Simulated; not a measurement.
# Calculated records

```xyz
6
Lattice="4.873 0.000 0.000 -2.437 4.220 0.000 0.000 0.000 7.630" Properties=species:S:1:pos:R:3 pbc="T T T" subject="The energy per atom of CaIn2 (P6_3/mmc)" method="plane-wave PAW DFT, PBEsol; relaxation of a reference phase for chemical potentials; PAW set soft_1" program="unnamed code" settings="cutoff 420 eV, 9×9×5 k-mesh, smearing width 0.05 eV, PAW set soft 1" cost="1 run, 14 s in all on 4 threads of Arm Neoverse V1, shared host (the runs of this entry)" formation_energy_from_ca_fcc_and_in_body_centred_tetragonal="-0.497 eV/atom" volume_per_atom_start_and_end="27.11 and 26.15 Å³" cell_vectors_at_the_end_lengths="4.873, 4.873, 7.630 Å"
Ca    0.000    0.000    5.723
Ca    0.000    0.000    1.908
In    0.000    2.814    7.268
In    2.437    1.407    3.453
In    0.000    2.814    4.177
In    2.437    1.407    0.362
```

[Logs are printed without paths, hosts, clocks, repeated set-up lines and the standing remarks that a program may print on its own settings, such as how far it seeks lower states.]

[Hosts, paths, dates, database ids (printed as entryN), source tags and the programs' standing remarks are cut or masked in the printed files.]
